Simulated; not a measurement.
# Sr2MoO4: parallel and opposed starts, part 2 of 2

Wanted: the moments of Sr2MoO4 and the energy of each order that was tried.

Plane-wave spin-polarised DFT; first run at PBEsol with U = 1.6 eV on Mo d; each input names its own settings.

So far, largest site moment (μB): step 2 (order 1, typed as ferro +) 0.739; step 3 (order 2, typed as antiferro q=(0,0,1/2) +−) 0.624.

In doubt: couplings from runs with rigid moments are approximate, which bears on exchange couplings and what follows from them.

### 4. Start 3: antiferro q=(0,1/2,0) +−

Level of this step: PBEsol with U = 1.6 eV on Mo d; plane-wave spin-polarised DFT, collinear, default PAW files, self-consistent single point.

The density is converged from the given moments; the state reached depends on that start.

The shells start from the occupation matrices of the lowest run so far, in the hope that the orders share one orbital state.

This order needs a doubled cell of 14 atoms.

This run holds the same structure in another cell (b 7.044 → 14.088 Å, c 14.088 → 7.044 Å).

Input file input.yaml:

```yaml
crystal:
  lattice:
    - [-1.9467807415, 1.9467807415, 6.4837030641]
    - [3.893561483, -3.893561483, 12.9674061282]
    - [1.9467807415, 1.9467807415, -6.4837030641]
  atoms:
    - { symbol: Sr, position: [0.35105799, 0.175528995, 0.0] }
    - { symbol: Sr, position: [0.35105799, 0.675528995, 0.0] }
    - { symbol: Sr, position: [0.64894201, 0.324471005, 0.0] }
    - { symbol: Sr, position: [0.64894201, 0.824471005, 0.0] }
    - { symbol: Mo, position: [0.0, 0.0, 0.0], spin: 2.0 }
    - { symbol: Mo, position: [0.0, 0.5, 0.0], spin: -2.0 }
    - { symbol: O, position: [0.5, 0.0, 0.5] }
    - { symbol: O, position: [0.5, 0.5, 0.5] }
    - { symbol: O, position: [0.0, 0.25, 0.5] }
    - { symbol: O, position: [0.0, 0.75, 0.5] }
    - { symbol: O, position: [0.83682152, 0.41841076, 0.0] }
    - { symbol: O, position: [0.83682152, 0.91841076, 0.0] }
    - { symbol: O, position: [0.16317848, 0.08158924, 0.0] }
    - { symbol: O, position: [0.16317848, 0.58158924, 0.0] }
magnetization:
  spin_polarized: true
kpoints:
  mp_grid: { grid: [8, 4, 8] }
hamiltonian:
  xc: pbesol
  hubbard:
    occupation_matrices:
      a2_more:
        matrix:
          - [0.3611, 0.0, 0.0, 0.0, 0.0004]
          - [0.0, 0.79, 0.0134, 0.0, 0.0]
          - [0.0, 0.0134, 0.79, 0.0, 0.0]
          - [0.0, 0.0, 0.0, 0.3571, 0.0]
          - [0.0004, 0.0, 0.0, 0.0, 0.4852]
      a2_less:
        matrix:
          - [0.34, 0.0, 0.0, 0.0, 0.0003]
          - [0.0, 0.3386, -0.0022, 0.0, 0.0]
          - [0.0, -0.0022, 0.3386, 0.0, 0.0]
          - [0.0, 0.0, 0.0, 0.3393, 0.0]
          - [0.0003, 0.0, 0.0, 0.0, 0.381]
    sites:
      - { site: 4, l: d, u_eff: 1.6, starting_ns: [{ spin: up, occupation_matrix: a2_more }, { spin: down, occupation_matrix: a2_less }] }
      - { site: 5, l: d, u_eff: 1.6, starting_ns: [{ spin: up, occupation_matrix: a2_less }, { spin: down, occupation_matrix: a2_more }] }
    projectors: ortho-atomic
scf:
  occupations: { method: fermi_dirac, width: 0.1 }
  lower_state_search: "off"
checkpoint:
  write: ground.run
  compress: false
  write_wavefunctions: false
  write_every: 100000
```

The run is started by

```
$ dft run input.yaml --threads 4 --pin off --max-ram 8192MiB --backend cpu --events-out ev --progress --plain --runs-dir out
```

Numbers of over 12 decimals in the logs are rounded to 6 here.

The log of the run:

```text
Warning: crystal.symmetry: narrowed to the stabiliser of the occupation matrices — unitary ops 4 → 2, anti-unitary 4 → 2; lowered by the specified shells (site 4, l: d), (site 5, l: d); largest admitted image defect 4.4e-16, smallest excluded 2.7e-2 — at a splitting's scale: the group the occupation matrices' own texture admits
[...]
Crystal: 14 atoms, lattice volume = 196.584 Å³
[...]
Free energy (F): -28262.718725 eV
[...]
Internal energy: -28262.620232 eV  (E = F + TS)
E sigma→0 (E₀):  -28262.669478 eV
Entropy (-TS):   -0.098493 eV (-7.035 meV/atom)
Fermi energy:    11.816010 eV
[...]
--- Specified on-site occupations, and those of the state reported ---
  electrons in the specified blocks: 9.0418 specified, 8.9978 found
[...]
Occupation matrices written to <dir>
[key lines of the parts left out:]
SCF converged after 17 iterations
Magnetization: 0.0000 μB (58.0000 up, 58.0000 down)
```

Elapsed: 77 s, on 4 threads of Arm Neoverse V1, shared host; peak memory 2.7 GiB.

Site moment by atom:

| atom | site moment (μB) |
| --- | --- |
| Sr1 | 0.001 |
| Sr2 | -0.001 |
| Sr3 | -0.001 |
| Sr4 | 0.001 |
| Mo5 | 0.782 |
| Mo6 | -0.782 |
| O7 | -0.025 |
| O8 | 0.025 |
| O9 | 0.000 |
| O10 | 0.000 |
| O11 | -0.033 |
| O12 | 0.033 |
| O13 | 0.033 |
| O14 | -0.033 |

The program warns that the typed orbital occupations were not kept in this run.

The run ends antiferromagnetic, with moments up to 0.782 μB, 10.9 meV an atom below the first run in free energy.

### 5. Run 4 (antiferro q=(0,0,1/2) +−)

The same order again, its shells started from the orbital state of the lowest run.

Input file input.yaml:

```yaml
crystal:
  lattice:
    - [-1.9467807415, 1.9467807415, 6.4837030641]
    - [1.9467807415, -1.9467807415, 6.4837030641]
    - [3.893561483, 3.893561483, -12.9674061282]
  atoms:
    - { symbol: Sr, position: [0.35105799, 0.35105799, 0.0] }
    - { symbol: Sr, position: [0.35105799, 0.35105799, 0.5] }
    - { symbol: Sr, position: [0.64894201, 0.64894201, 0.0] }
    - { symbol: Sr, position: [0.64894201, 0.64894201, 0.5] }
    - { symbol: Mo, position: [0.0, 0.0, 0.0], spin: 2.0 }
    - { symbol: Mo, position: [0.0, 0.0, 0.5], spin: -2.0 }
    - { symbol: O, position: [0.5, 0.0, 0.25] }
    - { symbol: O, position: [0.5, 0.0, 0.75] }
    - { symbol: O, position: [0.0, 0.5, 0.25] }
    - { symbol: O, position: [0.0, 0.5, 0.75] }
    - { symbol: O, position: [0.83682152, 0.83682152, 0.0] }
    - { symbol: O, position: [0.83682152, 0.83682152, 0.5] }
    - { symbol: O, position: [0.16317848, 0.16317848, 0.0] }
    - { symbol: O, position: [0.16317848, 0.16317848, 0.5] }
magnetization:
  spin_polarized: true
kpoints:
  mp_grid: { grid: [8, 8, 4] }
hamiltonian:
  xc: pbesol
  hubbard:
    occupation_matrices:
      a2_more:
        matrix:
          - [0.3645, 0.0, 0.0, -0.0004, 0.0]
          - [0.0, 0.8765, 0.0, 0.0, 0.0]
          - [0.0, 0.0, 0.7206, 0.0, 0.0002]
          - [-0.0004, 0.0, 0.0, 0.3593, 0.0]
          - [0.0, 0.0, 0.0002, 0.0, 0.6038]
      a2_less:
        matrix:
          - [0.339, 0.0001, 0.0, 0.0005, 0.0]
          - [0.0001, 0.3219, 0.0, 0.0, 0.0]
          - [0.0, 0.0, 0.2398, 0.0, 0.0001]
          - [0.0005, 0.0, 0.0, 0.3385, 0.0]
          - [0.0, 0.0, 0.0001, 0.0, 0.3349]
    sites:
      - { site: 4, l: d, u_eff: 1.6, starting_ns: [{ spin: up, occupation_matrix: a2_more }, { spin: down, occupation_matrix: a2_less }] }
      - { site: 5, l: d, u_eff: 1.6, starting_ns: [{ spin: up, occupation_matrix: a2_less }, { spin: down, occupation_matrix: a2_more }] }
    projectors: ortho-atomic
scf:
  occupations: { method: fermi_dirac, width: 0.1 }
  lower_state_search: "off"
checkpoint:
  write: ground.run
  compress: false
  write_wavefunctions: false
  write_every: 100000
```

The log of the run:

```text
[...]
Crystal: 14 atoms, lattice volume = 196.584 Å³
Basis set: ecut = 420 eV, 3827 PW (Γ), FFT grids on a1+a2+a3, a2, −a1+a2
Bands: 74, of which v1, the nominal top of the filled ones, is band 58 counted from 1 (57 counted from 0)
Symmetry: 2 space group operations
k-points: 132 of 256
[...]
Starting moments: Σ|m| = 4 μB on 2 of 14 sites
[...]
Free energy (F): -28262.584389 eV
[...]
Internal energy: -28262.383129 eV  (E = F + TS)
E sigma→0 (E₀):  -28262.483759 eV
Entropy (-TS):   -0.201259 eV (-14.376 meV/atom)
Fermi energy:    11.754542 eV
[...]
--- Specified on-site occupations, and those of the state reported ---
  electrons in the specified blocks: 8.9976 specified, 9.0417 found
[...]
Occupation matrices written to <dir>
[key lines of the parts left out:]
SCF converged after 21 iterations
Magnetization: 0.0000 μB (58.0000 up, 58.0000 down)
```

It took 87 s on 4 threads; peak memory 2.8 GiB.

The run ends antiferromagnetic, with moments up to 0.624 μB, 1.33 meV an atom below the first run in free energy.

It ends on the same state as the earlier run of this order.

### 6. Run 5 (ferro +)

The same order again, its shells started from the orbital state of the lowest run.

Input file input.yaml:

```yaml
crystal:
  lattice:
    - [-1.9467807415, 1.9467807415, 6.4837030641]
    - [1.9467807415, -1.9467807415, 6.4837030641]
    - [1.9467807415, 1.9467807415, -6.4837030641]
  atoms:
    - { symbol: Sr, position: [0.35105799, 0.35105799, 0.0] }
    - { symbol: Sr, position: [0.64894201, 0.64894201, 0.0] }
    - { symbol: Mo, position: [0.0, 0.0, 0.0], spin: 2.0 }
    - { symbol: O, position: [0.5, 0.0, 0.5] }
    - { symbol: O, position: [0.0, 0.5, 0.5] }
    - { symbol: O, position: [0.83682152, 0.83682152, 0.0] }
    - { symbol: O, position: [0.16317848, 0.16317848, 0.0] }
magnetization:
  spin_polarized: true
kpoints:
  mp_grid: { grid: [8, 8, 8] }
hamiltonian:
  xc: pbesol
  hubbard:
    occupation_matrices:
      a2_more:
        matrix:
          - [0.3645, 0.0, 0.0, -0.0004, 0.0]
          - [0.0, 0.8765, 0.0, 0.0, 0.0]
          - [0.0, 0.0, 0.7206, 0.0, 0.0002]
          - [-0.0004, 0.0, 0.0, 0.3593, 0.0]
          - [0.0, 0.0, 0.0002, 0.0, 0.6038]
      a2_less:
        matrix:
          - [0.339, 0.0001, 0.0, 0.0005, 0.0]
          - [0.0001, 0.3219, 0.0, 0.0, 0.0]
          - [0.0, 0.0, 0.2398, 0.0, 0.0001]
          - [0.0005, 0.0, 0.0, 0.3385, 0.0]
          - [0.0, 0.0, 0.0001, 0.0, 0.3349]
    sites:
      - { site: 2, l: d, u_eff: 1.6, starting_ns: [{ spin: up, occupation_matrix: a2_more }, { spin: down, occupation_matrix: a2_less }] }
    projectors: ortho-atomic
scf:
  occupations: { method: fermi_dirac, width: 0.1 }
  lower_state_search: "off"
checkpoint:
  write: ground.run
  compress: false
  write_wavefunctions: false
  write_every: 100000
```

The log of the run:

```text
[...]
Crystal: 7 atoms, lattice volume = 98.292 Å³
Basis set: ecut = 420 eV, 1929 PW (Γ), FFT grids on a1+a3, a2+a3, a3
Bands: 37, of which v1, the nominal top of the filled ones, is band 29 counted from 1 (28 counted from 0)
Symmetry: 4 space group operations
k-points: 150 of 512
[...]
Starting moments: Σ|m| = 2 μB on 1 of 7 sites
[...]
Free energy (F): -14131.282854 eV
[...]
Internal energy: -14131.222198 eV  (E = F + TS)
E sigma→0 (E₀):  -14131.252526 eV
Entropy (-TS):   -0.060656 eV (-8.665 meV/atom)
Fermi energy:    12.244039 eV
[...]
--- Specified on-site occupations, and those of the state reported ---
  electrons in the specified blocks: 4.4988 specified, 4.4986 found
[...]
Occupation matrices written to <dir>
[key lines of the parts left out:]
SCF converged after 19 iterations
Magnetization: 1.5315 μB (29.7657 up, 28.2343 down)
```

Run time: 32 s. Hardware: 4 threads; peak memory 1.1 GiB.

The run ends ferromagnetic, with moments up to 0.739 μB.

It ends on the same state as the earlier run of this order.

### 7. Ranking

Lowest of the starts tried; no proof of the ground state. Ranking, by row:

| typed order | final state | order kept | energy over the lowest (meV an atom) | energy (meV a magnetic atom) | largest moment (μB) | net moment (μB a cell) | atoms |
| --- | --- | --- | --- | --- | --- | --- | --- |
| antiferro q=(0,1/2,0) +- | antiferromagnetic | yes | 0 | 0 | 0.782 | 0 | 14 |
| antiferro q=(0,0,1/2) +- | antiferromagnetic | yes | 9.595 | 67.17 | 0.624 | 0 | 14 |
| ferro + | ferromagnetic | yes | 10.93 | 76.51 | 0.739 | 1.532 | 7 |

### 8. Against a Heisenberg model

Couplings from a run on the lowest state (rigid moments), for some of the shells:

| pair | distance (Å) | mean J (meV) | range within the shell (meV) |
| --- | --- | --- | --- |
| Mo–Mo | 3.89 | -2.78 | 29 |
| Mo–Mo | 5.51 | -2.23 | 0 |
| Mo–Mo | 7.04 | -0.0309 | 0.053 |
| Mo–Mo | 7.79 | -0.639 | 3.4 |
| Mo–Mo | 8.71 | 0.533 | 0.20 |
| Mo–Mo | 8.94 | -0.0171 | 0.092 |
| Mo–Mo | 10.50 | -0.00112 | 0 |
| Mo–Mo | 11.01 | -0.0561 | 0 |

With E = −Σ J e·e over ordered pairs, summed pair by pair out to 11.68 Å, the orders cost (meV a magnetic atom):

| typed order | self-consistent | from the couplings |
| --- | --- | --- |
| antiferro q=(0,1/2,0) +- | 0.0 | 0.0 |
| antiferro q=(0,0,1/2) +- | 67.2 | 65.7 |
| ferro + | 76.5 | 82.5 |

### 9. Summary of results

| Quantity | Value |
| --- | --- |
| lowest state found | antiferromagnetic (typed antiferro q=(0,1/2,0) +−) |
| largest site moment in that state | 0.782 μB |
| net moment a cell in that state | 0 μB |
| next state | antiferromagnetic, 67.2 meV a magnetic atom higher |

**Reading.** Of the runs that finished, the antiferromagnetic state from the start «antiferro q=(0,1/2,0) +−» lies lowest, with moments up to 0.782 μB, 67 meV a magnetic atom below the next, another antiferromagnetic state. A coupling run on the lowest state with moments reads a negative rotation (-0.015 meV a cell at q = (-0.50, 0.00, -0.50) of its cell, a point of a coarse mesh), so another order, collinear or not, may lie lower; for orders in the ranking the self-consistent energies outweigh this reading. Some runs did not keep the orbital occupations they were started from; how far that moves their energies was not tested. The couplings rank the orders as the self-consistent runs do; the largest miss is 6.00 meV, on an order at 76.5 meV. These are free energies at a smearing of 0.1 eV.

**Limits.** Only free energies at a smearing of 0.1 eV are compared; with states at the Fermi level the differences shift at zero width. Only the starts of this study were tried, which is no proof of the ground state: further patterns and wavevectors are not in the ranking. The cell is a computed entry of a database, at its computed volume; whether it is the phase that this substance takes at low temperature was not checked, so the results belong to this structure alone. The self-consistent state leaves out spin–orbit coupling, though moments sit on 4d or 5d atoms. The program's own search for lower states was off in the run that this rests on.

[Logs and program files are shortened in this print: banners, set-up blocks, solver, clock and traceback lines can be left out without a mark of their own.]

[Logs are printed without paths, hosts, clocks, repeated set-up lines and the standing remarks that a program may print on its own settings, such as how far it seeks lower states.]

[Hosts, paths, dates, database ids (printed as entryN), source tags and the programs' standing remarks are cut or masked in the printed files.]

[Where a cell is said to come from a database of computed structures, the database is the Materials Project.]
